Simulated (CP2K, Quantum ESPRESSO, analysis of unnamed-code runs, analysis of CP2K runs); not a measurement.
# As_Si in SiO2 (P3_121): how far do the levels depend on the basis and the functional? (CP2K), part 3 of 3

Question: at which Fermi levels does As_Si in SiO2 (P3_121) change its charge, and how much of the answer depends on the basis and the functional? The model is a cell of 72 host atoms with 1 Si taken out and 1 As put in.

CP2K 2026.2; CP2K Gaussian and plane waves DFT, PBEsol, SR-DZVP basis, GTH potentials; charged supercells in a uniform background, point-charge correction with alignment at far sites; energies and band edges count from a defect-free reference that was run again at each level.

So far. Step 3 (Relaxing each charge state): Against the host's sites the lattice moves most at charge 0 (0.45 Å); the smallest move among the states is 0.13 Å. Step 4 (Corrections and levels): So at this level: (+1/0) at 2.64 eV (3.09 without the correction), in a gap of 6.62 eV. At the zone centre alone a defect band is sampled at one point, which in cells of this size can move these levels by tenths of an eV or more.

## 5. CP2K, HSE06, UZH-DZVP, ADMM, Γ

Level of this step: CP2K Gaussian and plane waves DFT, HSE06, UZH-DZVP basis, GTH potentials, ADMM dz; single point of a defect supercell at fixed charge in a uniform background (CP2K).

PBEsol makes the gap too small and spreads bound carriers. HSE06 mixes in exact exchange, which the auxiliary density matrix method (ADMM) makes affordable here, with the basis and potentials made for hybrids (UZH-DZVP); a short PBE run supplies the starting orbitals and screens the integrals. The structures are kept, so only the electrons respond.

defect.inp reads:

```
&GLOBAL
  PROJECT defect
  RUN_TYPE ENERGY
  PRINT_LEVEL LOW
&END GLOBAL
&FORCE_EVAL
  METHOD QS
  &DFT
    BASIS_SET_FILE_NAME BASIS_MOLOPT_UZH
    BASIS_SET_FILE_NAME BASIS_ADMM_UZH
    POTENTIAL_FILE_NAME POTENTIAL_UZH
    CHARGE 1
    &AUXILIARY_DENSITY_MATRIX_METHOD
      ADMM_TYPE ADMM2
      EXCH_CORRECTION_FUNC PBEX
    &END AUXILIARY_DENSITY_MATRIX_METHOD
    WFN_RESTART_FILE_NAME start-RESTART.wfn
    &MGRID
      CUTOFF 500
      REL_CUTOFF 45
      NGRIDS 5
    &END MGRID
    &QS
      METHOD GPW
      MIN_PAIR_LIST_RADIUS -1
      EPS_DEFAULT 1.0E-10
    &END QS
    &SCF
      SCF_GUESS RESTART
      EPS_SCF 1.0E-6
      MAX_SCF 16
      &OT ON
        MINIMIZER DIIS
        PRECONDITIONER FULL_SINGLE_INVERSE
        ENERGY_GAP 0.001
      &END OT
      &OUTER_SCF ON
        EPS_SCF 1.0E-6
        MAX_SCF 12
      &END OUTER_SCF
    &END SCF
    &XC
      &XC_FUNCTIONAL
        &HYB_GGA_XC_HSE06
        &END HYB_GGA_XC_HSE06
      &END XC_FUNCTIONAL
      &HF
        FRACTION 0.25
        &SCREENING
          EPS_SCHWARZ 1.0E-6
          SCREEN_ON_INITIAL_P T
        &END SCREENING
        &MEMORY
          MAX_MEMORY 1265
        &END MEMORY
        &INTERACTION_POTENTIAL
          POTENTIAL_TYPE SHORTRANGE
          OMEGA 0.11
        &END INTERACTION_POTENTIAL
      &END HF
    &END XC
    &PRINT
      &MULLIKEN ON
        &EACH
          QS_SCF 0
          GEO_OPT 0
          CELL_OPT 0
          MD 0
        &END EACH
        ADD_LAST NUMERIC
      &END MULLIKEN
      &MO_CUBES ON
        NHOMO 8
        NLUMO 5
        WRITE_CUBE F
        &EACH
          QS_SCF 0
          GEO_OPT 0
          CELL_OPT 0
          MD 0
        &END EACH
        ADD_LAST NUMERIC
      &END MO_CUBES
      &E_DENSITY_CUBE ON
        STRIDE 2 2 2
        &EACH
          QS_SCF 0
          GEO_OPT 0
          CELL_OPT 0
          MD 0
        &END EACH
        ADD_LAST NUMERIC
      &END E_DENSITY_CUBE
      &V_HARTREE_CUBE ON
        STRIDE 2 2 2
        &EACH
          QS_SCF 0
          GEO_OPT 0
          CELL_OPT 0
          MD 0
        &END EACH
        ADD_LAST NUMERIC
      &END V_HARTREE_CUBE
    &END PRINT
  &END DFT
  &SUBSYS
    &CELL
      A 9.8299324000 0.0000000000 0.0000000000
      B 0.0000000000 8.5129712000 0.0000000000
      C 0.0000000000 0.0000000000 10.8626022000
      PERIODIC XYZ
    &END CELL
    &COORD
      Si  1.3113260000 2.2802720000 0.0044020000
      Si  3.7498980000 6.5355270000 0.0085510000
[... 17 atom lines left out ...]
      Si  3.7752110000 6.5816210000 5.3652240000
[... 3 atom lines left out ...]
      As  4.7621350000 4.2601700000 7.2405460000
[... 5 atom lines left out ...]
      O   3.7115690000 3.0429370000 7.8225560000
[... 1 atom line left out ...]
      O   3.7119960000 5.4828060000 6.6636760000
[... 30 atom lines left out ...]
      O   5.7574190000 3.7466030000 5.9335920000
[... 5 atom lines left out ...]
      O   5.7557420000 4.7712420000 8.5482460000
[... 2 atom lines left out ...]
      O   7.7443240000 2.5419780000 10.2717530000
    &END COORD
    &KIND Si
      BASIS_SET DZVP-MOLOPT-PBE0-GTH-q4
      POTENTIAL GTH-PBE0-q4
      BASIS_SET AUX_FIT admm-dz-q4
    &END KIND
    &KIND O
      BASIS_SET DZVP-MOLOPT-PBE0-GTH-q6
      POTENTIAL GTH-PBE0-q6
      BASIS_SET AUX_FIT admm-dz-q6
    &END KIND
    &KIND As
      BASIS_SET DZVP-MOLOPT-PBE0-GTH-q5
      POTENTIAL GTH-PBE0-q5
      BASIS_SET AUX_FIT admm-dz-q5
    &END KIND
    &PRINT
      &ATOMIC_COORDINATES ON
      &END ATOMIC_COORDINATES
      &CELL ON
      &END CELL
    &END PRINT
  &END SUBSYS
  &PRINT
    &FORCES ON
    &END FORCES
  &END PRINT
&END FORCE_EVAL
```

start.inp reads:

```
&GLOBAL
  PROJECT start
  RUN_TYPE ENERGY
  PRINT_LEVEL LOW
&END GLOBAL
&FORCE_EVAL
  METHOD QS
  &DFT
    BASIS_SET_FILE_NAME BASIS_MOLOPT_UZH
    BASIS_SET_FILE_NAME BASIS_ADMM_UZH
    POTENTIAL_FILE_NAME POTENTIAL_UZH
    CHARGE 1
    &MGRID
      CUTOFF 500
      REL_CUTOFF 45
      NGRIDS 5
    &END MGRID
    &QS
      METHOD GPW
      EPS_DEFAULT 1.0E-10
    &END QS
    &SCF
      SCF_GUESS ATOMIC
      EPS_SCF 1.0E-4
      MAX_SCF 16
      &OT ON
        MINIMIZER DIIS
        PRECONDITIONER FULL_ALL
        ENERGY_GAP 0.001
      &END OT
      &OUTER_SCF ON
        EPS_SCF 1.0E-4
        MAX_SCF 12
      &END OUTER_SCF
    &END SCF
    &XC
      &XC_FUNCTIONAL PBE
      &END XC_FUNCTIONAL
    &END XC
    &PRINT
      &MULLIKEN ON
        &EACH
          QS_SCF 0
          GEO_OPT 0
          CELL_OPT 0
          MD 0
        &END EACH
        ADD_LAST NUMERIC
      &END MULLIKEN
      &MO_CUBES ON
        NHOMO 8
        NLUMO 5
        WRITE_CUBE F
        &EACH
          QS_SCF 0
          GEO_OPT 0
          CELL_OPT 0
          MD 0
        &END EACH
        ADD_LAST NUMERIC
      &END MO_CUBES
    &END PRINT
  &END DFT
  &SUBSYS
    &CELL
      A 9.8299324000 0.0000000000 0.0000000000
      B 0.0000000000 8.5129712000 0.0000000000
      C 0.0000000000 0.0000000000 10.8626022000
      PERIODIC XYZ
    &END CELL
    &COORD
      Si  1.3113260000 2.2802720000 0.0044020000
      Si  3.7498980000 6.5355270000 0.0085510000
[... 17 atom lines left out ...]
      Si  3.7752110000 6.5816210000 5.3652240000
[... 3 atom lines left out ...]
      As  4.7621350000 4.2601700000 7.2405460000
[... 5 atom lines left out ...]
      O   3.7115690000 3.0429370000 7.8225560000
[... 1 atom line left out ...]
      O   3.7119960000 5.4828060000 6.6636760000
[... 30 atom lines left out ...]
      O   5.7574190000 3.7466030000 5.9335920000
[... 5 atom lines left out ...]
      O   5.7557420000 4.7712420000 8.5482460000
[... 2 atom lines left out ...]
      O   7.7443240000 2.5419780000 10.2717530000
    &END COORD
    &KIND Si
      BASIS_SET DZVP-MOLOPT-PBE0-GTH-q4
      POTENTIAL GTH-PBE0-q4
    &END KIND
    &KIND O
      BASIS_SET DZVP-MOLOPT-PBE0-GTH-q6
      POTENTIAL GTH-PBE0-q6
    &END KIND
    &KIND As
      BASIS_SET DZVP-MOLOPT-PBE0-GTH-q5
      POTENTIAL GTH-PBE0-q5
    &END KIND
    &PRINT
      &ATOMIC_COORDINATES ON
      &END ATOMIC_COORDINATES
      &CELL ON
      &END CELL
    &END PRINT
  &END SUBSYS
  &PRINT
    &FORCES ON
    &END FORCES
  &END PRINT
&END FORCE_EVAL
```

Run with:

```bash
$ OMP_NUM_THREADS=1 cp2k.psmp -i start.inp -o start.out
$ OMP_NUM_THREADS=1 cp2k.psmp -i defect.inp -o defect.out
```

Numbers of over 12 decimals in the logs are rounded to 6 here.

Output:

```text
CP2K| version string:                                       CP2K version 2026.2
 CP2K| Input file name                                                defect.inp

[...]
GLOBAL| Basis set file name                                    BASIS_MOLOPT_UZH
 GLOBAL| Potential file name                                       POTENTIAL_UZH
[...]
GLOBAL| Project name                                                     defect
 GLOBAL| Run type                                                         ENERGY
[...]
GLOBAL| Total number of message passing processes                             1
 GLOBAL| Number of threads for this process                                    1
[...]
CELL| Volume [angstrom^3]:                                           909.003532
 CELL| Vector a [angstrom]:       9.830     0.000     0.000   |a| =     9.829932
 CELL| Vector b [angstrom]:       0.000     8.513     0.000   |b| =     8.512971
 CELL| Vector c [angstrom]:       0.000     0.000    10.863   |c| =    10.862602
 CELL| Angle (b,c), alpha [degree]:                                    90.000000
 CELL| Angle (a,c), beta  [degree]:                                    90.000000
 CELL| Angle (a,b), gamma [degree]:                                    90.000000
 CELL| Numerically orthorhombic:                                             YES
 CELL| Periodicity                                                           XYZ

[...]
TOTAL NUMBERS AND MAXIMUM NUMBERS

  Total number of            - Atomic kinds:                                   3
                             - Atoms:                                         72
                             - Shell sets:                                    72
[...]
Hartree-Fock Exchange energy:                               -36.908911

  Total energy:                                              -869.760890

  outer SCF iter =    1 RMS gradient =   0.76E-06 energy =       -869.7608902180
  outer SCF loop converged in   1 iterations or    9 steps

 The electron density is written in Cube    file format to the file:

 defect-ELECTRON_DENSITY-1_0.cube

 !-----------------------------------------------------------------------------!
                     Mulliken Population Analysis

 #  Atom  Element  Kind  Atomic population                           Net charge
       1     Si       1          2.653383                              1.346617
       2     Si       1          2.653652                              1.346348
       3     Si       1          2.652788                              1.347212
[...]
71     O        2          6.648925                             -0.648925
      72     O        2          6.655762                             -0.655762
 # Total charge                            384.000000                  1.000000

 !-----------------------------------------------------------------------------!

  Eigenvalues of the occupied subspace spin            1
 ---------------------------------------------
      -0.80294041     -0.75790888     -0.75408428     -0.75370785
      -0.75179188     -0.74225076     -0.74126279     -0.73902952
      -0.73824163     -0.73457095     -0.73341659     -0.73203045
[...]
0.01251375      0.01477419      0.01682211      0.01689027
 Fermi Energy [eV] :    0.459608

  Using OT eigensolver for additional unoccupied orbitals spin            1
  Lowest Eigenvalues of the unoccupied subspace spin            1
 -----------------------------------------------------
 OT| Eigensolver reached convergence in 75 iterations
       0.21133842      0.31553327      0.32478980      0.33690214
       0.34233580

 HOMO - LUMO gap [eV] :    5.291203

 ENERGY| Total FORCE_EVAL ( QS ) energy [hartree]           -869.760890
```

By state, in eV; the first energy still holds the atoms taken out or put in:

| charge | moment (μB) | energy over the host, electrons at the valence top | point-charge term | potential shift at far sites | its spread | correction |
| --- | --- | --- | --- | --- | --- | --- |
| 0 | 1 | -57.457 | 0.000 | - | - | 0.000 |
| +1 | 0 | -61.809 | 0.449 | 0.012 | 0.057 | 0.460 |

Against the first level the gap goes from 6.62 to 7.93 eV, and the level that moves most, (+1/0), from 2.64 to 3.89 eV; counted from the conduction bottom it moves by 0.05 eV, so it follows the conduction band more closely, by this count alone (no common zero is set between the two levels of method).

## 6. Side by side

Gap and levels in eV, each above its own valence top:

| level of method | gap | (+1/0) | runs |
| --- | --- | --- | --- |
| CP2K, PBEsol, SR-DZVP, Γ | 6.62 | 2.64 | relaxations |
| CP2K, HSE06, UZH-DZVP, ADMM, Γ | 7.93 | 3.89 | single points |

## 7. Results

| Item | Value |
| --- | --- |
| gap of the host (CP2K, PBEsol) | 6.62 eV |
| gap with HSE06 | 7.93 eV |
| level (plus 1/0), CP2K, PBEsol, SR-DZVP, Γ | 2.64 eV above the valence top |
| level (plus 1/0), CP2K, HSE06, UZH-DZVP, ADMM, Γ | 3.89 eV above the valence top |

What this shows: At the level trusted most (CP2K, HSE06, UZH-DZVP, ADMM, Γ) the charge changes at 3.89 eV (+1/0) above the valence top, in a gap of 7.93 eV. HSE06, with its own basis and potentials, opens the gap by 1.31 eV, and the levels move by 1.25 eV against the valence top; a relaxation under the hybrid, not done here, would move them further. CP2K warns that the screened exchange reaches further than half the cell and that total energies may suffer; neither this nor the small auxiliary basis was tested against a larger cell or plane waves, so the hybrid's gap and levels are rough. Not obtained: charge +1 with moment 2 μB (not converged). Only the charges 0 and +1 were placed; others may be stable too. Compounds of As with the host's elements are not counted; they lower the chemical potential of the dopant and raise these formation energies. With its standard share of exact exchange, a screened hybrid still makes the gap of so wide-gap an insulator too small, which bears on the distance of the levels from both edges. What this leaves open: sampling at the zone centre alone can move energies of charged and open-shell states by tenths of an eV or more in cells of this size; the images are only 8.5 Å apart; where a gas molecule sets a chemical potential or the host's formation energy, its binding is uncorrected.

[Logs are printed without paths, hosts, clocks, repeated set-up lines and the standing remarks that a program may print on its own settings, such as how far it seeks lower states.]

[Hosts, paths, dates, database ids (printed as entryN), source tags and the programs' standing remarks are cut or masked in the printed files.]

[For some hosts the program warned that the k-mesh of the response run may be too coarse for force constants and the static dielectric constant; such warnings are not shown here.]

[Charge tables in the logs are Mulliken or Hirshfeld populations, whose sizes and signs can differ; where basis functions stand at a vacancy, SIESTA counts their charge against the missing atom's valence.]

[In relaxation paths of CP2K, step 0 can be the structure after the first move, since the trajectory file begins there, and the last row can be the final structure solved once more.]

[This study's Quantum ESPRESSO runs used version 7.5.]
